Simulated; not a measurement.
## AgI (F-43m) at temperature and pressure

How does compression alter the response of AgI to heat?

Program: an electronic-structure code. Level of theory: DFT RPBE, scalar-relativistic, plane waves, PAW. Results are calculated unless marked as measured.

The database entry behind the starting cell differs from later determinations by our own check (about 0.3 % short), so it need not match the best structure at ambient conditions.

## (1) Set-up

The structure is cubic, space group F-43m (No. 216). The conventional cell has a = 6.473 Å, b = 6.473 Å, c = 6.473 Å, α = 90.00°, β = 90.00°, γ = 90.00°. Ag has 4 I at 2.80 Å nearest. Nearest to I lie 4 Ag at 2.80 Å. Farther neighbours and most contacts between anions are not listed.

## (2) A first coarse run

A cheap single point shows whether the cell is a metal or an insulator and how far it is from rest; that sets the k-mesh and the occupations of what follows.

The input, input.yaml:

```yaml
crystal:
  lattice:
    - [0.0, 3.2365, 3.2365]
    - [3.2365, 0.0, 3.2365]
    - [3.2365, 3.2365, 0.0]
  atoms:
    - { symbol: Ag, position: [0.0, 0.0, 0.0] }
    - { symbol: I, position: [0.25, 0.25, 0.25] }
kpoints:
  mp_grid: { grid: [6, 6, 6] }
hamiltonian:
  xc: rpbe
scf:
  occupations: { method: gaussian, width: 0.1 }
output:
  forces: true
  stress: true
  eigenvalues: true
```

Run with:

```
$ dft run input.yaml --threads 4 --pin off --max-ram 8192MiB --backend cpu --events-out ev --progress --plain --runs-dir out
```

Numbers of over 12 decimals in the logs are rounded to 6 here.

The log of the run:

```text
Engine: dft, x86_64-unknown-linux-gnu
Pseudopotentials: kind: paw
Pseudopotential: Ag, paw, valence charge 19, recommended cutoff 420 eV (normal), Ag.paw
Pseudopotential: I, paw, valence charge 17, recommended cutoff 420 eV (normal), I.paw
Functional definition: RPBE
  parameter kappa = 0.804
  parameter beta = 0.066725
  exchange = rpbe_x(kappa = kappa, mu = beta*pi^2/3)
  correlation = pbe_c(beta = beta)
Crystal: 2 atoms, lattice volume = 67.804 Å³
Basis set: ecut = 420 eV, 1363 PW (Γ), exchange–correlation on 64×64×64 points (8 copies of the dense FFT grid, shifted against one another)
Bands: 22, of which v1, the nominal top of the filled ones, is band 18 counted from 1 (17 counted from 0)
Symmetry: 24 space group operations
Space group: F-43m (ITA 216), of the structure as read, at distance tolerance 4.1e-5 Å
k-points: 16 of 216 (time reversal used)
Non-local potential: Ag, projectors of the file, l = 0: 3, l = 1: 2, l = 2: 2, l = 3: 1
Non-local potential: I, projectors of the file, l = 0: 2, l = 1: 2, l = 2: 2, l = 3: 2
PAW form: soft (Blöchl's): semilocal exchange-correlation on the pseudo side does not see the compensation charge
PAW frozen core: Ag, regenerated for the run's functional, and the local potential with it (the file was generated under x = pbe(κ = 0.804, μ = 0.219515), c = pbe(β = 0.066725))
PAW frozen core: I, regenerated for the run's functional, and the local potential with it (the file was generated under x = pbe(κ = 0.804, μ = 0.219515), c = pbe(β = 0.066725))
PAW one-centre angular grid: Ag, 590 points (default); XC on 64 Gauss nodes
PAW one-centre angular grid: I, 590 points (default); XC on 64 Gauss nodes
Initial density: superposition of atomic densities (neutral atoms: chi_scale 0, normalization atom), corrected by the library's trained network
Initial wavefunctions: pseudopotential atomic-orbital guess
Functional: x = rpbe, c = pbe(β = 0.066725)
SCF iter   1: F=—  HF=-15121.142916 eV  |F-HF|=—  |Δ(HF+E_count)|=         —  Δρ=3.09e-3  dr2=7.01e-3  ethr=1.77e-3  ⟨swp⟩=6.6  Hψ=1739  notcnv=0
preconditioner: auto → none  [insulator: Δε(μ)=1.558 eV  Ē_g=9.834 eV  σ=0.100 eV  W_gap=1.00  n_scr=14 (ndim 8)  ℏωp=19.1 eV  f_vac=0.216  D(μ)=0.00/eV (n_scr^D=0)  ε∞_Penn≈4.8]
SCF iter   2: F=—  HF=-15121.142313 eV  |F-HF|=—  |Δ(HF+E_count)|=   6.03e-4  Δρ=2.00e-3  dr2=2.14e-3  ethr=1.95e-5  ⟨swp⟩=2.1  Hψ=768  notcnv=0
SCF iter   3: F=—  HF=-15121.141749 eV  |F-HF|=—  |Δ(HF+E_count)|=   5.64e-4  Δρ=4.80e-4  dr2=8.32e-5  ethr=5.93e-6  ⟨swp⟩=2.0  Hψ=486  notcnv=0
SCF iter   4: F=—  HF=-15121.141829 eV  |F-HF|=—  |Δ(HF+E_count)|=   7.99e-5  Δρ=1.33e-4  dr2=8.30e-6  ethr=2.31e-7  ⟨swp⟩=2.1  Hψ=510  notcnv=0
SCF iter   5: F=—  HF=-15121.141840 eV  |F-HF|=—  |Δ(HF+E_count)|=   1.03e-5  Δρ=2.85e-5  dr2=2.98e-7  ethr=2.31e-8  ⟨swp⟩=2.0  Hψ=496  notcnv=0
SCF iter   6: F=-15121.141840 eV  HF=-15121.141840 eV  |F-HF|=2.44e-9  |Δ(HF+E_count)|=   3.71e-7  Δρ=4.61e-6  dr2=1.16e-8  ethr=2.78e-10  ⟨swp⟩=6.9  Hψ=1606  notcnv=0
SCF 1 converged in 6 iterations: F = -15121.141840 eV  dr2 = 1.16e-8
  greatest PAW one-centre occupation: 1.000 electrons in one spin orbital (limit 2), on the Ag atom at site 0 (counted from 0), in its partial waves of l = 0
SCF converged after 6 iterations
Free energy (F): -15121.141840 eV
Harris-Foulkes:  -15121.141840 eV  (|F-HF|=2.44e-9)
Internal energy: -15121.141840 eV  (E = F + TS)
E sigma→0 (E₀):  -15121.141840 eV
Fermi energy:    7.850099 eV
--- Per-component energies (eV) ---
  E_band       = -770.675477
  E_kinetic    = 717.556546
  E_local      = -5489.364306  (includes V_loc(G=0)·N_el)
  E_nonlocal   = -9.827479
  E_hartree    = 2602.195063
  E_xc         = -312.493104
  E_vxc        = -361.961721  (∫ρ·V_xc dr)
  E_paw        = -8738.028302  (= ΣΔE_a)
  E_vpaw       = -831.472239  (= ΣTr[D̂ρ^β])
  E_aug_tail   = 0.000281  (compensation charges beyond the density's cutoff)
  E_ewald      = -3891.008651
  E_core_change = -0.171889  (= ΣΔE_core)
  E_smearing   = -0.000000  (= −TS)
  E_closure    = -0.000000  (closes the sum)
  Σ components = -15121.141840   (vs F -15121.141840, Δ=0.00e0)
--- Forces (eV/Å), atoms counted from 1 ---
  atom   1  Ag     0.00000000    -0.00000000     0.00000000
  atom   2  I     -0.00000000     0.00000000     0.00000000
  max |Σ_I F_I| component: 2.31e-17 eV/Å
--- Stress (GPa, compression-positive) ---
        4.132855       0.000000      -0.000000
       -0.000000       4.132855       0.000000
       -0.000000       0.000000       4.132855
  P = ⅓ Tr σ = 4.1329 GPa (41.329 kbar)
--- Band table (eV; the first three rows and the last of 16) ---
  k-point 0: bands = [... 14 lower, 3.9853, 7.0792, 7.0792, 7.0792, 8.6139, 12.9105, 12.9105, 12.9105]
  k-point 1: bands = [... 14 lower, 3.9806, 6.0675, 6.8911, 6.8911, 9.4673, 12.7131, 13.1905, 13.1905]
  k-point 2: bands = [... 14 lower, 3.9939, 4.7670, 6.5303, 6.5303, 9.9656, 13.4395, 13.4395, 13.5847]
  k-point 15: bands = [... 14 lower, 4.2475, 4.2479, 5.0327, 5.4128, 11.6405, 11.8156, 14.5306, 14.7453]
```

Elapsed: 1.9 s, on 4 threads of Intel Xeon Platinum 8375C at 2.90GHz (Ice Lake), shared host; peak memory 0.42 GiB.

The column dr2 measures how far the density is from self-consistency, as an energy; F and HF (Harris–Foulkes) agree once it is small.

Numbers from this step:

```
pressure          : 4.133 GPa
gap on the k-mesh : 1.535 eV
volume per atom   : 33.90 Å³
```

The start is under 4.1 GPa at this level and looks like an insulator or semiconductor on this mesh.

## (3) Finding the static equilibrium

The vibrations must be taken about the equilibrium of this functional, not about the starting cell, so the structure is relaxed.

input.yaml, the sections that differ from step 2:

```yaml
kpoints:
  mp_grid: { grid: [8, 8, 8] }
scf:
  occupations: { method: gaussian, width: 0.02 }
output:
  forces: true
  stress: true
  eigenvalues: true
  write_density: true
  write_potential: true
  elf: true
  volumetric_format: npy
relax:
  adjacent_minimum: "off"
  f_tol: 0.005
  max_steps: 80
  cell: { stress_tol: 0.05 }
# crystal, hamiltonian: as in step 2
```

The log of the run:

```text
[...]
Crystal: 2 atoms, lattice volume = 67.804 Å³
Basis set: ecut = 420 eV, 1363 PW (Γ), exchange–correlation on 64×64×64 points (8 copies of the dense FFT grid, shifted against one another)
Bands: 22, of which v1, the nominal top of the filled ones, is band 18 counted from 1 (17 counted from 0)
Symmetry: 24 space group operations
[...]
k-points: 29 of 512 (time reversal used)
[...]
SCF iter   1: F=—  HF=-15121.143900 eV  |F-HF|=—  |Δ(HF+E_count)|=         —  Δρ=3.11e-3  dr2=7.08e-3  ethr=1.77e-3  ⟨swp⟩=6.8  Hψ=3202  notcnv=0
[...]
SCF iter   6: F=-15121.142713 eV  HF=-15121.142713 eV  |F-HF|=3.30e-9  |Δ(HF+E_count)|=   3.48e-7  Δρ=4.26e-6  dr2=1.22e-8  ethr=2.78e-10  ⟨swp⟩=10.9  Hψ=4673  notcnv=0
SCF 1 converged in 6 iterations: F = -15121.142713 eV  dr2 = 1.22e-8
[...]
relax step   1: F+E_penalty+E_count = -15121.14271252 eV  Δ(F+E_penalty+E_count) = +0.000e0 eV  max|allowed force component| = 4.395e-17 eV/Å  Δτ_max = 0.0000 Å  P = +4.124 GPa  Ω = 67.804 Å³  (6 SCF iters, dr2 threshold 1.00e-7 eV, accepted)
Crystal: 2 atoms, lattice volume = 78.211 Å³
Basis set: ecut = 420 eV, 1471 PW (Γ), exchange–correlation on 64×64×64 points (8 copies of the dense FFT grid, shifted against one another)
[...]
iter 1 solved again at ethr=6.14e-5 eV; its pass at ethr=3.10e-3 eV (dr2=2.21e-2 eV) is discarded
[...]
SCF iter   6: F=-15121.257800 eV  HF=-15121.257799 eV  |F-HF|=2.49e-7  |Δ(HF+E_count)|=   5.64e-6  Δρ=1.11e-5  dr2=6.54e-8  ethr=5.56e-10  ⟨swp⟩=9.8  Hψ=4988  notcnv=0
SCF 2 converged in 6 iterations: F = -15121.257800 eV  dr2 = 6.54e-8
[...]
relax step   2: F+E_penalty+E_count = -15121.25779973 eV  Δ(F+E_penalty+E_count) = -1.151e-1 eV  max|allowed force component| = 3.036e-17 eV/Å  Δτ_max = 0.0000 Å  P = +0.044 GPa  Ω = 78.211 Å³  energy of the carried Pulay correction = -1.963e-3 eV  (6 SCF iters, dr2 threshold 2.00e-7 eV, accepted)
Basis set: ecut = 420 eV, 1471 PW (Γ), exchange–correlation on 72×72×72 points (8 copies of the dense FFT grid, shifted against one another)
[...]
SCF iter  10: F=-15121.259125 eV  HF=-15121.259125 eV  |F-HF|=7.28e-12  |Δ(HF+E_count)|=  6.98e-10  Δρ=1.56e-8  dr2=2.61e-13  ethr=1.00e-12  ⟨swp⟩=6.0  Hψ=3436  notcnv=0
SCF 3 converged in 10 iterations: F = -15121.259125 eV  dr2 = 2.61e-13
relax step   3: F+E_penalty+E_count = -15121.25912455 eV  Δ(F+E_penalty+E_count) = -1.325e-3 eV  max|allowed force component| = 3.527e-17 eV/Å  Δτ_max = 0.0000 Å  P = +0.032 GPa  Ω = 78.211 Å³  stress off target by 3.22e-2 GPa  SCF on the basis re-selected at this cell (its energy is not comparable with the rows above)  (10 SCF iters)
basis re-selected at this cell: Δ(F+E_penalty+E_count) = -1.325e-3 eV, ΔP = -0.012 GPa vs the last step (what re-selecting the basis moved, of the pressure what is left beyond the Pulay correction that the steps carried, after the strain that the cell walked since its last selection, with what the two solves' SCF thresholds leave and, on support functions, any second-order correction that the steps lacked; it is no measure of the basis error at this ecutwfc). The dense FFT grid was sized anew with the basis: this SCF ran on 36×36×36 points, the steps before it on 32×32×32, so part of this shift can come from that change (see relax.cell in the input reference). [rest of the remark cut]
SCF converged after 10 iterations
Free energy (F): -15121.259125 eV
[...]
Internal energy: -15121.259125 eV  (E = F + TS)
E sigma→0 (E₀):  -15121.259125 eV
Fermi energy:    5.869331 eV
[...]
--- Stress (GPa, compression-positive) ---
        0.032173      -0.000000      -0.000000
       -0.000000       0.032173      -0.000000
       -0.000000      -0.000000       0.032173
  P = ⅓ Tr σ = 0.0322 GPa (0.322 kbar)
--- Band table (eV; the first three rows and the last of 29) ---
  k-point 0: bands = [... 14 lower, 2.5481, 5.0957, 5.0957, 5.0957, 6.6426, 11.1666, 11.1666, 11.1666]
  k-point 1: bands = [... 14 lower, 2.5460, 4.5621, 5.0136, 5.0136, 7.1531, 10.9566, 11.3096, 11.3096]
  k-point 2: bands = [... 14 lower, 2.5474, 3.7101, 4.8200, 4.8200, 7.7925, 11.0168, 11.5553, 11.5553]
  k-point 28: bands = [... 14 lower, 2.7441, 2.7605, 3.5029, 3.8243, 9.6039, 10.6800, 11.6492, 12.5452]
--- Relaxed structure (2 steps of the walk, 2 accepted, 1 SCFs on fresh bases) ---
  F+E_penalty+E_count = -15121.25912455 eV   max|allowed force component| = 3.527e-17 eV/Å   (the final SCF, on the basis selected at the relaxed cell)
  cell:  # Å, volume = 78.2111 Å³
    - [0, 3.394268, 3.394268]
    - [3.394268, 0, 3.394268]
    - [3.394268, 3.394268, 0]
  atoms:
    - { symbol: Ag, position: [0, 0, 0] }
    - { symbol: I, position: [0.25, 0.25, 0.25] }
```

Run time: 5.4 s. Hardware: 4 threads; peak memory 0.48 GiB.

Step by step:

```tsv
step	energy less that of the first step (eV)	largest force component (eV/Å)	pressure (GPa)	volume (Å³)
1	0.0000	0.0000	4.12	67.80
2	-0.1151	0.0000	0.04	78.21
3*	-0.1164	0.0000	0.03	78.21
```

Relaxation steps marked * repeat the geometry before them on a plane-wave basis chosen anew for their cell, so energy and pressure can jump there.

The run keeps the 24 symmetry operations that it works with, so distortions that break them were not tested.

```tsv
conventional cell, symmetrised	before	after	change
a (Å)	6.473	6.789	+4.9 %
b (Å)	6.473	6.789	+4.9 %
c (Å)	6.473	6.789	+4.9 %
volume (Å³/atom)	33.90	39.11	+15.3 %
```

The relaxed structure:

```cif
data_structure
_symmetry_space_group_name_H-M 'P 1'
_symmetry_Int_Tables_number 1
_cell_length_a 4.8002
_cell_length_b 4.8002
_cell_length_c 4.8002
_cell_angle_alpha 60.000
_cell_angle_beta 60.000
_cell_angle_gamma 60.000
_cell_volume 78.21
loop_
_atom_site_label
_atom_site_type_symbol
_atom_site_fract_x
_atom_site_fract_y
_atom_site_fract_z
_atom_site_occupancy
Ag1 Ag 0.00000 0.00000 0.00000 1
I2 I 0.25000 0.25000 0.25000 1
```

This step gave:

```yaml
pressure: 0.03217 GPa
gap_on_the_k_mesh: 1.547 eV
volume_per_atom: 39.11 Å³
```

ELF in the ac plane of a cell with a along [110], b along [-110] and c along [001] of the cube at fractional y = 0.000, with atoms of Ag and I within 0.2 Å of it. It is the smooth field of the valence electrons, not physical close to the nuclei.

Values, 10 rows by 16 columns, each cell a mean:
```
0.60 0.30 0.31 0.64 0.67 0.42 0.23 0.54 0.60 0.30 0.31 0.64 0.67 0.42 0.23 0.54
0.22 0.24 0.63 0.52 0.47 0.64 0.35 0.20 0.22 0.24 0.63 0.52 0.47 0.64 0.35 0.20
0.09 0.46 0.66 0.33 0.28 0.59 0.59 0.14 0.09 0.46 0.66 0.33 0.28 0.59 0.59 0.14
0.04 0.41 0.69 0.60 0.57 0.68 0.54 0.10 0.04 0.41 0.69 0.60 0.57 0.68 0.54 0.10
0.01 0.12 0.42 0.60 0.62 0.49 0.19 0.02 0.01 0.12 0.42 0.60 0.62 0.49 0.19 0.02
0.00 0.01 0.04 0.11 0.13 0.06 0.01 0.00 0.00 0.01 0.04 0.11 0.13 0.06 0.01 0.00
0.02 0.01 0.01 0.01 0.01 0.01 0.01 0.02 0.02 0.01 0.01 0.01 0.01 0.01 0.01 0.02
0.09 0.06 0.03 0.00 0.00 0.02 0.05 0.08 0.09 0.06 0.03 0.00 0.00 0.02 0.05 0.08
0.31 0.20 0.09 0.02 0.02 0.07 0.17 0.29 0.31 0.20 0.09 0.02 0.02 0.07 0.17 0.29
0.68 0.38 0.14 0.19 0.22 0.13 0.29 0.61 0.68 0.38 0.14 0.19 0.22 0.13 0.29 0.61
```
Columns run along a (9.6 Å), rows up along c (6.8 Å), edges of the conventional cell, whose origin can differ from the input's. Atoms in or near the plane, at fractional coordinates: Ag at (0.50, 0.00), Ag at (0.00, 0.00), I at (0.75, 0.75), I at (0.25, 0.75).

Valence density in the ac plane of a cell with a along [110], b along [-110] and c along [001] of the cube at fractional y = 0.000, with atoms of Ag and I within 0.2 Å of it. It is the smooth field of the valence electrons, not physical close to the nuclei.

Values in e/Å³, 10 rows by 16 columns, each cell a mean:
```
 9  2  0  0  0  0  1  7  9  2  0  0  0  0  1  7
 0  0  1  3  4  1  0  0  0  0  1  3  4  1  0  0
 0  0  1  9 13  2  0  0  0  0  1  9 13  2  0  0
 0  0  0  1  2  1  0  0  0  0  0  1  2  1  0  0
 0  0  0  0  0  0  0  0  0  0  0  0  0  0  0  0
 0  0  0  0  0  0  0  0  0  0  0  0  0  0  0  0
 0  0  0  0  0  0  0  0  0  0  0  0  0  0  0  0
 0  0  0  0  0  0  0  0  0  0  0  0  0  0  0  0
 1  0  0  0  0  0  0  1  1  0  0  0  0  0  0  1
12  2  0  0  0  0  1  9 12  2  0  0  0  0  1  9
```
Columns run along a (9.6 Å), rows up along c (6.8 Å), edges of the conventional cell, whose origin can differ from the input's. Atoms in or near the plane, at fractional coordinates: Ag at (0.50, 0.00), Ag at (0.00, 0.00), I at (0.75, 0.75), I at (0.25, 0.75).

Electrostatic potential energy in the ac plane of a cell with a along [110], b along [-110] and c along [001] of the cube at fractional y = 0.000, with atoms of Ag and I within 0.2 Å of it. With pseudopotentials it is smooth inside the atoms' cores, unlike the true potential.

Ten even steps from '0' (-28 eV) to '9' (10 eV), each cell a mean:
```
004899999984000168999998610
136887667886311478866688741
678864444688766887544458886
999845885489999986479746899
999746996479999985499946899
999845885489999996479746999
999864444689999998544458999
999987667899999999865689999
999999999999999999998999999
999999999999999999999999999
999999999999999999999999999
999999999999999999999999999
999999999999999999999999999
999999999999999999999999999
999999999999999999999999999
889999999999888899999999988
357999999997534689999999864
015899999985100379999999730
003899999973000168999998610
```
Columns run along a (9.6 Å; values clipped at the 3rd and 97th percentile), rows up along c (6.8 Å), edges of the conventional cell, whose origin can differ from the input's. Atoms in or near the plane, at fractional coordinates: Ag at (0.50, 0.00), Ag at (0.00, 0.00), I at (0.75, 0.75), I at (0.25, 0.75).

The relaxation ends with a pressure of 0.03 GPa.

## (4) A second relaxation

The relaxation is run once more from where the first one ended, as the script does after a large change of volume or of the gap, with mesh and occupations reviewed.

input.yaml, the sections that differ from step 3:

```yaml
crystal:
  lattice:
    - [0.0, 3.3942678879, 3.3942678879]
    - [3.3942678879, 0.0, 3.3942678879]
    - [3.3942678879, 3.3942678879, 0.0]
  atoms:
    - { symbol: Ag, position: [0.0, 0.0, 0.0] }
    - { symbol: I, position: [0.25, 0.25, 0.25] }
output:
  forces: true
  stress: true
  eigenvalues: true
# kpoints, hamiltonian, scf, relax: as in step 3
```

The log of the run:

```text
[...]
Crystal: 2 atoms, lattice volume = 78.211 Å³
Basis set: ecut = 420 eV, 1471 PW (Γ), exchange–correlation on 72×72×72 points (8 copies of the dense FFT grid, shifted against one another)
Bands: 22, of which v1, the nominal top of the filled ones, is band 18 counted from 1 (17 counted from 0)
Symmetry: 24 space group operations
[...]
k-points: 29 of 512 (time reversal used)
[...]
k-point 28: bands = [... 14 lower, 2.7441, 2.7605, 3.5029, 3.8243, 9.6039, 10.6800, 11.6492, 12.5452]
--- Relaxed structure (1 steps of the walk, 1 accepted, 1 SCFs on fresh bases) ---
[...]
cell:  # Å, volume = 78.2111 Å³
    - [0.0, 3.3942678879, 3.3942678879]
    - [3.3942678879, 0.0, 3.3942678879]
    - [3.3942678879, 3.3942678879, 0.0]
  atoms:
    - { symbol: Ag, position: [0.0, 0.0, 0.0] }
    - { symbol: I, position: [0.25, 0.25, 0.25] }
[key lines of the parts left out:]
SCF converged after 6 iterations
Free energy (F): -15121.259125 eV
Fermi energy:    5.869331 eV
P = ⅓ Tr σ = 0.0322 GPa (0.322 kbar)
```

The job ended after 2.3 s (4 threads; peak memory 0.5 GiB).

Little changed from the start: no atom moved by 0.005 Å and no cell edge by 0.1 %.

## (5) Relaxing to small residual forces and stress

The relaxation is repeated with tighter thresholds on force and stress, since phonons are sensitive to what is left; a change of mesh or smearing in the input moves the cell too.

input.yaml, the sections that differ from step 4:

```yaml
scf:
  occupations: { method: fixed }
relax:
  adjacent_minimum: "off"
  f_tol: 0.001
  max_steps: 60
  cell: { stress_tol: 0.01 }
# crystal, kpoints, hamiltonian, output: as in step 4
```

The log of the run:

```text
[...]
Crystal: 2 atoms, lattice volume = 78.211 Å³
Basis set: ecut = 420 eV, 1471 PW (Γ), exchange–correlation on 72×72×72 points (8 copies of the dense FFT grid, shifted against one another)
Bands: 22, of which v1, the nominal top of the filled ones, is band 18 counted from 1 (17 counted from 0)
Symmetry: 24 space group operations
[...]
k-points: 29 of 512 (time reversal used)
[...]
k-point 28: bands = [... 14 lower, 2.7324, 2.7482, 3.4916, 3.8116, 9.5858, 10.6661, 11.6338, 12.5312]
--- Relaxed structure (2 steps of the walk, 2 accepted, 1 SCFs on fresh bases) ---
[...]
cell:  # Å, volume = 78.3045 Å³
    - [0, 3.395618, 3.395618]
    - [3.395618, 0, 3.395618]
    - [3.395618, 3.395618, 0]
  atoms:
    - { symbol: Ag, position: [0, 0, 0] }
    - { symbol: I, position: [0.25, 0.25, 0.25] }
[key lines of the parts left out:]
SCF converged after 9 iterations
Free energy (F): -15121.259125 eV
Fermi energy:    5.080436 eV
P = ⅓ Tr σ = 0.0090 GPa (0.090 kbar)
```

The job ended after 5.1 s (4 threads; peak memory 0.51 GiB).

Little changed from the start: no atom moved by 0.005 Å and no cell edge by 0.1 %.

This step gave:

```yaml
pressure: 0.008964 GPa
volume_per_atom: 39.15 Å³
```

The residual pressure is 0.0090 GPa, small enough for phonons.

[end of part 1 of 3]

[Logs are printed without paths, hosts, clocks, repeated set-up lines and the standing remarks that a program may print on its own settings, such as how far it seeks lower states.]

[Hosts, paths, dates, database ids (printed as entryN), source tags and the programs' standing remarks are cut or masked in the printed files.]

[A step with changed settings may run another functional than the one named; its input shows which.]
